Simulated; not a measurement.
# Charge state 0 of P_Si in SiO2 (P3_121), part 3 of 3

Aim: the structure, spin and electronic states of P_Si in SiO2 (P3_121) with charge 0. The model is a cell of 72 host atoms with 1 Si taken out and 1 P put in.

Plane-wave PAW DFT, r2SCAN, HSE06 and PBE0 form with 0.4 exact exchange; relaxation and single points of a defect supercell.

So far, integral of the absolute spin density (μB): step 4 (single point) 1.09.

### 5. Single point

Level of this step: plane-wave PAW DFT, HSE06; single point of a supercell; PAW set soft_1.

The energy is taken again at one point at (¼, ¼, ¼), on the same structure.

The sampling is now one point at (¼, ¼, ¼).

The input, q0_M1.hybq/input.yaml:

```yaml
crystal:
  checkpoint: "../q0_M1.hrelax.run"
  host: checkpoint
basis:
  ecutwfc: 420
  xc_grid: 2
hamiltonian:
  xc: hse06
  pseudopotentials: { kind: paw, paw: { folder: soft_1 } }
kpoints:
  mp_grid: { grid: [1, 1, 1], shift: [0.25, 0.25, 0.25] }
magnetization:
  spin_polarized: true
  initial_magnetization: 1
  spin_locking: { lock_magnetization: hard }
scf:
  occupations: { method: fixed }
  max_iter: 100
output:
  forces: true
  charged_corrections:
    epsilon: [2.49, 2.49, 2.52]
    static_epsilon: [4.64, 4.64, 4.86]
    defect_position: [0.265514, 0.265514, 0.5]
  eigenvalues: true
checkpoint:
  read: "../q0_M1.hrelax.run"
  write: "../q0_M1.hybq.run"
  compress: false
  write_wavefunctions: false
  write_every: 100000
```

Command:

```sh
$ dft run input.yaml --threads 8 --pin off --max-ram 18841MiB --backend cpu --events-out ev --progress --plain --runs-dir out
```

Numbers of over 12 decimals in the logs are rounded to 6 here.

What it wrote:

```text
[...]
Warning: kpoints.mp_grid.shift: disabling space-group detection — at a shift other than 0 and half a step a hybrid functional's run that is held to the crystal's symmetry can end above its lowest state, and by default nothing tells of it, so the full k-mesh [...]
[...]
Crystal: 72 atoms, lattice volume = 908.797 Å³
Basis set: ecut = 420 eV, 17845 PW (Γ), exchange–correlation on 144×144×150 points (8 copies of the dense FFT grid, shifted against one another)
Bands: 265, of which v1, the nominal top of the filled ones, is band 193 counted from 1 (192 counted from 0)
Symmetry: 1 space group operations
k-points: 1
[...]
Frozen-core exchange: fock
[...]
SCF iter   5: F=-42700.700122 eV  HF=-42700.700127 eV  |F-HF|=5.30e-6  |Δ(HF+E_count)|=   9.13e-5  Δρ=3.99e-5 (↑3.99e-5 ↓3.81e-5)  dr2=1.51e-5  dr2_m=2.15e-6  M=1.000 μB ∫|m|=1.082 μB  ethr=3.92e-9  ⟨swp⟩=7.5  Hψ=2774  notcnv=0
[...]
Internal energy: -42700.699349 eV  (E = F + TS)
E sigma→0 (E₀):  -42700.699349 eV
Fermi energy:    5.172683 (↑ 5.172683, ↓ 1.191941) eV
[...]
--- Forces (eV/Å), atoms counted from 1 ---
  atom   1  Si     0.00263787     0.00092439     0.00247332
  atom   2  Si     0.01391558    -0.00449826     0.01188807
  [... 1 atom left out ...]
  atom   4  O     -0.00648919    -0.00958699    -0.03494417
  [... 3 atoms left out ...]
  atom   8  O     -0.01113257    -0.00058355     0.00437122
  atom   9  O      0.01916167    -0.00859067    -0.02022055
  atom  10  P     -0.02554954     0.01583844     0.00677997
  [... 1 atom left out ...]
  atom  12  Si    -0.00948425     0.01856055    -0.01373862
  [... 1 atom left out ...]
  atom  14  O      0.00094509     0.01888462     0.03666371
  [... 1 atom left out ...]
  atom  16  O      0.01617861    -0.01812648     0.01214587
  [... 13 atoms left out ...]
  atom  30  Si     0.02104727    -0.00414552    -0.01156924
  [... 7 atoms left out ...]
  atom  38  Si     0.00008699     0.00801510     0.01688259
  [... 34 atoms left out ...]
  max |Σ_I F_I| component: 9.35e-5 eV/Å
--- Band table (eV) ---
[...]
[key lines of the parts left out:]
Magnetization: 1.0000 μB (193.0000 up, 192.0000 down)
Free energy (F): -42700.699349 eV
```

Wall time 6.2 min (8 threads of Arm Neoverse V1, shared host); peak memory 4.2 GiB; 46 min of CPU time.

Under HSE06 at one point at (¼, ¼, ¼) the largest force component on this structure is 0.04 eV/Å. Filled and empty levels lie 3.10 eV apart.

The largest moments in the atoms' spheres: O14 0.16, O4 0.16, P10 0.12, O16 0.01, O9 0.01, O35 0.00 μB.

### 6. Single point, PBE0 form with 0.4 exact exchange

PBE0 form with 0.4 exact exchange on the same structure is run to see how far the result rests on the functional; the sampling changes too, to the zone centre alone, so differences hold both changes.

The sampling is now the zone centre alone.

q0_M1.hyb2/input.yaml, as its differences from q0_M1.hybq/input.yaml of step 5:

```diff
@@ -7,6 +7,6 @@
 hamiltonian:
-  xc: hse06
+  xc: { preset: pbe0, exx: 0.4 }
   pseudopotentials: { kind: paw, paw: { folder: soft_1 } }
 kpoints:
-  mp_grid: { grid: [1, 1, 1], shift: [0.25, 0.25, 0.25] }
+  mp_grid: { grid: [1, 1, 1] }
 magnetization:
@@ -27,3 +27,3 @@
   read: "../q0_M1.hrelax.run"
-  write: "../q0_M1.hybq.run"
+  write: "../q0_M1.hyb2.run"
   compress: false
```

What it wrote:

```text
[...]
Warning: checkpoint.read: hamiltonian.xc differs: saved hse06, current {"exchange":"pbe","correlation":"pbe","exx":{"coeff":0.4,"omega":null}}; the SCF iterates under this deck's functional from the saved state
Warning: checkpoint.read: where the exact-exchange loop starts from the saved orbitals it accepts no state on its first cycle, because this run solves another Hamiltonian than the state is shown to have been converged in: a small first step does not show that [...]
[...]
Crystal: 72 atoms, lattice volume = 908.797 Å³
Basis set: ecut = 420 eV, 17845 PW (Γ), exchange–correlation on 144×144×150 points (8 copies of the dense FFT grid, shifted against one another)
Bands: 265, of which v1, the nominal top of the filled ones, is band 193 counted from 1 (192 counted from 0)
Symmetry: 1 space group operations
[...]
k-points: 1
[...]
Frozen-core exchange: fock
[...]
Internal energy: -42720.684586 eV  (E = F + TS)
E sigma→0 (E₀):  -42720.684586 eV
Fermi energy:    3.885133 (↑ 3.885133, ↓ -0.244118) eV
[...]
--- Forces (eV/Å), atoms counted from 1 ---
  atom   1  Si     0.00353216     0.00533637     0.00372739
  atom   2  Si     0.00038624    -0.03845628    -0.01197110
  [... 1 atom left out ...]
  atom   4  O     -0.10173175     0.21292086     0.13475088
  [... 3 atoms left out ...]
  atom   8  O     -0.08956145     0.15653606    -0.10272007
  atom   9  O     -0.18074109    -0.15967265    -0.04054746
  atom  10  P      0.27890052    -0.15187619     0.05357895
  [... 1 atom left out ...]
  atom  12  Si     0.00455290    -0.00373169     0.00479482
  [... 1 atom left out ...]
  atom  14  O     -0.26835426    -0.12805442    -0.06151154
  [... 1 atom left out ...]
  atom  16  O      0.11419392     0.15406502    -0.09369230
  [... 13 atoms left out ...]
  atom  30  Si     0.02996736    -0.00121139     0.02896765
  [... 7 atoms left out ...]
  atom  38  Si     0.00577329    -0.01550809    -0.01102930
  [... 34 atoms left out ...]
  max |Σ_I F_I| component: 5.66e-5 eV/Å
--- Band table (eV) ---
[...]
[key lines of the parts left out:]
Magnetization: 1.0000 μB (193.0000 up, 192.0000 down)
Free energy (F): -42720.684586 eV
```

It took 2.2 min on 8 threads; peak memory 2.6 GiB; 16 min of CPU time.

Under PBE0 form with 0.4 exact exchange at the zone centre alone the largest force component on this structure is 0.28 eV/Å, so it isn't at rest in these settings. Filled and empty levels lie 5.21 eV apart, against 2.97 eV under HSE06 at the same k-points.

The largest moments in the atoms' spheres: O14 0.17, O4 0.16, P10 0.12, O16 0.01, O9 0.01, O35 0.00 μB.

### 7. Results

| Quantity | Value |
| --- | --- |
| charge | 0 |
| total moment | 1.00 μB, locked in the input |
| energy gained in the first finished relaxation of this state as set up | 4.14 eV, from the randomly displaced start |
| largest displacement from the ideal sites (HSE06) | 0.70 Å, counted against the far atoms |
| neighbours of P10 (HSE06) | O 1.59, O 1.59, O 1.67, O 1.68, Si 2.91, Si 2.93 Å |
| move of P10 off its site | 0.22 Å |
| highest filled state at the first k-point | spin up, spread over 4 of 72 atoms |
| lowest empty state at the first k-point | 2.97 eV above it, spin down, spread over 6 of 72 atoms |
| largest moment in an atom's sphere | 0.16 μB on O14, 1.7 Å from the centre; 1 other comes within a tenth of that |
| largest contact hyperfine coupling | 2876 MHz (31P, P10) |
| largest moment in an atom's sphere | 0.16 μB on O14, 1.7 Å from the centre; 1 other comes within a tenth of that |
| largest moment in an atom's sphere | 0.17 μB on O14, 1.7 Å from the centre; 1 other comes within a tenth of that |

In words: At charge 0 the cell relaxes by 4.14 eV from its start (a figure that depends in part on that start) in its first finished relaxation; after the last one (HSE06) atoms stand up to 0.70 Å from the ideal sites; at the first k-point the highest filled state is spread over 4 of 72 atoms and the lowest empty one lies 2.97 eV above it. The energy fell by 4.142 eV from the randomly displaced start; against the sites as typed, O14 ends farthest off, by 0.69 Å, once the mean shift is taken out. Under HSE06, first to last step the energy falls by 0.026 eV; the largest move, 0.036 Å, is that of O34. What this leaves open: sampling at the zone centre alone can move energies of charged and open-shell states by tenths of an eV or more in cells of this size; the structures are those of HSE06; force components of up to 0.28 eV/Å remain in a run at the final settings.

[Logs are printed without paths, hosts, clocks, repeated set-up lines and the standing remarks that a program may print on its own settings, such as how far it seeks lower states.]

[Hosts, paths, dates, database ids (printed as entryN), source tags and the programs' standing remarks are cut or masked in the printed files.]

[A defect's name tells the site on which it was built; relaxed atoms can leave that site.]

[For some hosts the program warned that the k-mesh of the response run may be too coarse for force constants and the static dielectric constant; such warnings are not shown here.]
